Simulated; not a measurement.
# Simulated XPS, UPS and emission spectra of RbNO3, part 2 of 2

Wanted: projected DOS of RbNO3, weighted into photoemission and X-ray emission spectra, at several levels of theory.

DFT, PBEsol, plane-wave PAW, default files, scalar-relativistic (the session's first sound run).

So far. Step 2 (The base run): At this level the gap is 3.03 eV on the path.

### Step 4. With LDA

This step: DFT, LDA, plane-wave PAW, default files, scalar-relativistic.

The run is repeated with LDA on the same cell, to see how much the levels hang on the functional.

File input.yaml:

```yaml
crystal:
  lattice:
    - [2.8197236477, 1.627968207, 3.4602663446]
    - [-2.8197236477, 1.627968207, 3.4602663446]
    - [0.0, -3.255936414, 3.4602663446]
  atoms:
    - { symbol: Rb, position: [0.505086, 0.505086, 0.505086] }
    - { symbol: O, position: [0.0951, 0.0951, 0.705558] }
    - { symbol: O, position: [0.705558, 0.0951, 0.0951] }
    - { symbol: O, position: [0.0951, 0.705558, 0.0951] }
    - { symbol: "N", position: [0.966257, 0.966257, 0.966257] }
kpoints:
  mp_grid: { grid: [6, 6, 6] }
  band_path:
    path:
      - [[0.0, 0.0, 0.0], [0.5, 0.5, 0.5], [0.685769, 0.314231, 0.5]]
      - [[0.5, -0.314231, 0.314231], [0.5, 0.0, 0.0], [0.0, 0.0, 0.0], [0.407116, -0.407116, 0.0]]
      - [[0.592884, 0.0, 0.407116], [0.5, 0.0, 0.5], [0.0, 0.0, 0.0]]
    npoints: 12
scf:
  occupations: { method: fermi_dirac, width: 0.02 }
  n_extra_bands: 14
hamiltonian:
  xc: lda
  pseudopotentials: { kind: paw }
output:
  forces: true
  stress: true
  dos:
    projected: true
    de: 0.05
    e_range: [-30, 12]
    nscf_kmesh: { grid: [10, 10, 10] }
  fatbands: true
```

Launch:

```bash
> dft run input.yaml --threads 2 --pin off --max-ram 4096MiB --backend cpu --events-out ev --progress --plain --runs-dir out
```

Elapsed: 28 s, on 2 threads of Arm Neoverse V1, shared host; peak memory 0.41 GiB.

Numbers from this step:

| Quantity | Value |
| --- | --- |
| free energy | -5207.8369 eV |
| Fermi energy | 2.608 eV |
| pressure | -4.892 GPa |
| gap on the k-mesh | 2.918 eV |
| share of occupied states in no projected shell | 0.0067 of the occupied states in the window |
| gap on the path | 2.918 eV |
| least direct gap on the path | 2.918 eV |

Electronic bands along the path, in eV, zero at the valence-band maximum; v1 is the highest filled band, c1 the lowest empty one:

| point | v4 | v3 | v2 | v1 | c1 | c2 |
| --- | --- | --- | --- | --- | --- | --- |
| Γ | -1.93 | -1.89 | -1.89 | -0.05 | 3.42 | 4.39 |
| halfway | -2.04 | -1.69 | -1.69 | -0.03 | 3.04 | 5.76 |
| T | -2.02 | -1.61 | -1.61 | 0.00 | 2.92 | 6.70 |
| halfway | -2.02 | -1.66 | -1.62 | -0.05 | 3.01 | 6.75 |
| H2 | -2.01 | -1.74 | -1.64 | -0.15 | 3.21 | 6.81 |
| jump to H0 | -2.01 | -1.74 | -1.64 | -0.15 | 3.21 | 6.81 |
| halfway | -2.02 | -1.81 | -1.67 | -0.28 | 3.38 | 6.51 |
| L | -2.08 | -1.75 | -1.70 | -0.29 | 3.35 | 6.28 |
| halfway | -2.03 | -1.80 | -1.80 | -0.17 | 3.37 | 5.16 |
| Γ | -1.93 | -1.89 | -1.89 | -0.05 | 3.42 | 4.39 |
| halfway | -1.98 | -1.83 | -1.76 | -0.24 | 3.42 | 5.47 |
| S0 | -2.01 | -1.82 | -1.65 | -0.23 | 3.36 | 6.54 |
| jump to S2 | -2.01 | -1.82 | -1.65 | -0.23 | 3.36 | 6.54 |
| halfway | -1.98 | -1.84 | -1.64 | -0.21 | 3.35 | 6.55 |
| F | -1.97 | -1.85 | -1.64 | -0.20 | 3.35 | 6.55 |
| halfway | -1.96 | -1.83 | -1.75 | -0.14 | 3.30 | 5.52 |
| Γ | -1.93 | -1.89 | -1.89 | -0.05 | 3.42 | 4.39 |

Of the projections kept (Rb s, Rb p, O s, O p, N s, N p, not projected), the largest for each band there; the rest of the weight can lie on other orbitals:

| point | v4 | v3 | v2 | v1 | c1 | c2 |
| --- | --- | --- | --- | --- | --- | --- |
| Γ | O p 0.97 | O p 0.99 | O p 0.99 | O p 1.00 | O p 0.59 | Rb s 0.77 |
| T | O p 0.97 | O p 0.99 | O p 0.99 | O p 1.00 | O p 0.48 | not projected 0.42 |
| H2 | O p 0.97 | O p 0.98 | O p 0.99 | O p 0.99 | O p 0.56 | not projected 0.88 |
| H0 | O p 0.97 | O p 0.98 | O p 0.99 | O p 0.99 | O p 0.56 | not projected 0.88 |
| L | O p 0.98 | O p 0.98 | O p 0.98 | O p 0.99 | O p 0.57 | not projected 0.62 |
| Γ | O p 0.97 | O p 0.99 | O p 0.99 | O p 1.00 | O p 0.59 | Rb s 0.77 |

Maxima picked by a test of local sharpness, so broad peaks and shoulders can be missing; peaks within 0.45 eV of a curve's cut are left out. Valence peaks, by row:

| photon energy (eV) | binding energy (eV) | height (% of the maximum within 13 eV) | main shell | its share (%) |
| --- | --- | --- | --- | --- |
| 60 | 25.18 | 6.195 | N 2s | 31.38 |
| 60 | 19.73 | 14.04 | O 2s | 47.66 |
| 60 | 9.378 | 13.05 | O 2p | 52.76 |
| 60 | 8.478 | 16.44 | O 2p | 42.46 |
| 60 | 7.578 | 25.96 | O 2p | 52.5 |
| 60 | 6.928 | 41.07 | O 2p | 67.56 |
| 60 | 1.778 | 100 | O 2p | 99.85 |
| 60 | 0.1775 | 48.79 | O 2p | 99.83 |
| 900 | 24.48 | 26.21 | Rb 4s | 76.91 |
| 900 | 19.73 | 25.81 | O 2s | 93.71 |
| 900 | 8.578 | 100 | Rb 4p | 91.39 |
| 900 | 6.928 | 40.04 | O 2s | 56.18 |
| 900 | 1.778 | 18.44 | O 2p | 96.56 |
| 900 | 0.1775 | 9.033 | O 2p | 96.15 |
| 1487 | 24.43 | 27.9 | Rb 4s | 84.61 |
| 1487 | 19.73 | 19.76 | O 2s | 94.05 |
| 1487 | 8.578 | 100 | Rb 4p | 93.8 |
| 1487 | 6.978 | 32.19 | O 2s | 52.84 |
| 1487 | 1.778 | 9.076 | O 2p | 93.35 |
| 1487 | 0.1775 | 4.459 | O 2p | 92.69 |
| 8048 | 24.38 | 65.62 | Rb 4s | 96.2 |
| 8048 | 19.73 | 13.51 | O 2s | 87.52 |
| 8048 | 8.578 | 100 | Rb 4p | 96.29 |
| 8048 | 6.978 | 24.07 | Rb 4p | 52.49 |

Spectra as before, but with a recipe of its own (widths, and in some runs the light), which changes peak heights and what is resolved: Gaussian 0.15 eV, Lorentzian 0.2 eV plus 0.05 times the binding energy, unpolarised light, analyser at 54.7°, Fermi edge at 300 K; some photon energies differ too.

The two runs compared:

| quantity | this run | base run | difference |
| --- | --- | --- | --- |
| gap on the path (eV) | 2.9182 | 3.0304 | -0.112 |
| least direct gap on the path (eV) | 2.9182 | 3.0304 | -0.112 |
| gap on the k-mesh (eV) | 2.9182 | 3.0304 | -0.112 |

One result that differs is the gap on the k-mesh, 2.92 eV against 3.03 eV.

At this level the gap is 2.92 eV on the path.

### Step 5. Another try

In this try the input is made faulty on purpose, to show what that does.

This step: DFT, PBEsol, plane-wave PAW, default files, scalar-relativistic; changed: crystal.lattice = [[1.97380655, 1.13957774, 2.42218644], [-1.97380655, 1.13957774, 2.42218644], [0.0, -2.27915549, 2.42218644]], scf.max_iter = 100.

The cell differs from the one that the last finished run ended in (a 4.751 → 3.326 Å, b 4.751 → 3.326 Å, c 4.751 → 3.326 Å).

File input.yaml:

```yaml
crystal:
  lattice:
    - [1.97380655, 1.13957774, 2.42218644]
    - [-1.97380655, 1.13957774, 2.42218644]
    - [0.0, -2.27915549, 2.42218644]
  atoms:
    - { symbol: Rb, position: [0.505086, 0.505086, 0.505086] }
    - { symbol: O, position: [0.0951, 0.0951, 0.705558] }
    - { symbol: O, position: [0.705558, 0.0951, 0.0951] }
    - { symbol: O, position: [0.0951, 0.705558, 0.0951] }
    - { symbol: "N", position: [0.966257, 0.966257, 0.966257] }
kpoints:
  mp_grid: { grid: [6, 6, 6] }
scf:
  occupations: { method: fermi_dirac, width: 0.02 }
  n_extra_bands: 14
  max_iter: 100
hamiltonian:
  xc: pbesol
  pseudopotentials: { kind: paw }
output:
  forces: true
  stress: true
  dos:
    projected: true
    de: 0.05
    e_range: [-30, 12]
    nscf_kmesh: { grid: [10, 10, 10] }
```

Wall time 7.9 s (2 threads); peak memory 0.31 GiB.

Residual by cycle:

cycle, log10 residual and a bar from the least value:
```
        1       -0.3 ##############################
        2       -1.3 ##########################
        3       -2.1 #######################
        4       -3.9 ################
        5       -5.2 ##########
        6       -6.3 ######
        7       -7.7
```

The run finished. A setting was moved off its sound value on purpose, so it serves as a test and not as the result.

The fault put into the input: a lattice far too small (crystal.lattice).

Side by side:

| quantity | this run | sound run | difference |
| --- | --- | --- | --- |
| free energy (eV) | -5227.4 | -5275.8 | 48.4 |
| energy at zero smearing (eV) | -5227.4 | -5275.8 | 48.4 |
| Fermi energy (eV) | 18.298 | 2.9538 | 15.3 |
| pressure (GPa) | 634.96 | -2.0943 | 637 |
| gap on the k-mesh (eV) | 3.5015 | 3.0304 | 0.471 |
| share of occupied states in no projected shell (of the occupied states in the window) | 0.0142 | 0.0065 | 0.00770 |

The pressure changes sign: 635 GPa against -2.09 GPa.

### Step 6. Other settings

This step: DFT, PBEsol, plane-wave PAW, default files, scalar-relativistic; changed: scf.eigensolver.kind = "davidson", basis.precision = "f64".

Some settings are changed to see whether the read-outs move.

input.yaml, the sections that differ from step 5:

```yaml
crystal:
  lattice:
    - [2.8197236477, 1.627968207, 3.4602663446]
    - [-2.8197236477, 1.627968207, 3.4602663446]
    - [0.0, -3.255936414, 3.4602663446]
  atoms:
    - { symbol: Rb, position: [0.505086, 0.505086, 0.505086] }
    - { symbol: O, position: [0.0951, 0.0951, 0.705558] }
    - { symbol: O, position: [0.705558, 0.0951, 0.0951] }
    - { symbol: O, position: [0.0951, 0.705558, 0.0951] }
    - { symbol: "N", position: [0.966257, 0.966257, 0.966257] }
scf:
  occupations: { method: fermi_dirac, width: 0.02 }
  n_extra_bands: 14
  eigensolver: { kind: davidson }
basis:
  precision: f64
# kpoints, hamiltonian, output: as in step 5
```

Elapsed: 19 s, on 2 threads; peak memory 0.41 GiB; 38 s of CPU time.

This step gave:

```yaml
free_energy: -5275.8055 eV
fermi_energy: 2.954 eV
pressure: -2.094 GPa
gap_on_the_k_mesh: 3.030 eV
share_of_occupied_states_in_no_projected_shell: 0.0065 of the occupied states in the window
```

The two runs compared:

| quantity | this run | base run | difference |
| --- | --- | --- | --- |
| gap on the k-mesh (eV) | 3.0304 | 3.0304 | -1.5e-5 |

The gap on the k-mesh moves by 0.00 eV at most against the base run, and the converged energy is the same to the last digits.

### Step 7. Outcome

```yaml
least_gap_on_the_mesh_and_the_path: 3.03 eV
strongest_listed_peak_within_13_ev_of_the_zero_at_1486p7_ev: 8.6 eV binding, mostly Rb 4p
pbesol_28_s_on_2_threads: gap 3.03 eV, highest Al Kα peak within 13 eV at 8.6 eV (Rb 4p)
spin_orbit_3_min_on_2_threads: gap 3.03 eV, highest Al Kα peak within 13 eV at 8.4 eV (Rb 4p)
lda_28_s_on_2_threads: gap 2.92 eV, highest Al Kα peak within 13 eV at 8.6 eV (Rb 4p)
other_settings_19_s_on_2_threads: gap 3.03 eV, highest Al Kα peak within 13 eV at 8.7 eV (Rb 4p)
```

In words: RbNO3 is an insulator or semiconductor at the base level (gap 3.03 eV), and its valence spectrum changes with photon energy as the shells' cross sections do. At 1486.7 eV the valence spectrum has its highest listed peaks within 13 eV at 7.1 eV (mixed, O 2s leading) and 8.6 eV (Rb 4p). The shell named is the one with most of the intensity, cross sections included, not always the one with most states there. With spin-orbit coupling on, the gap on the path stays within 0.02 eV. With LDA, the gap on the path moves from 3.03 to 2.92 eV. At 40.8 eV the area is led by O 2p (72 %), at 9251.7 eV by Rb 4p (44 %). Kohn–Sham levels aren't quasiparticle energies, so peak positions are approximate. Each run has its own recipe for the spectra (widths, photon energies, in some runs the light), so peak heights and places can differ between runs for that reason too. The structure comes from a computed Materials Project entry, not from a measurement. Semilocal Kohn–Sham gaps are too small as a rule. Runs of this task that aren't shown: a run on the same cell and settings as one shown.

[Logs are printed without paths, hosts, clocks, repeated set-up lines and the standing remarks that a program may print on its own settings, such as how far it seeks lower states.]

[Hosts, paths, dates, database ids (printed as entryN), source tags and the programs' standing remarks are cut or masked in the printed files.]

[Maps of the electrostatic potential energy from the program leave out the sawtooth potential of an applied field or a dipole correction, so their vacuum need not be flat; work functions include it.]

[Peak lists hold at most the 14 tallest peaks of each spectrum; further lines can be left out.]
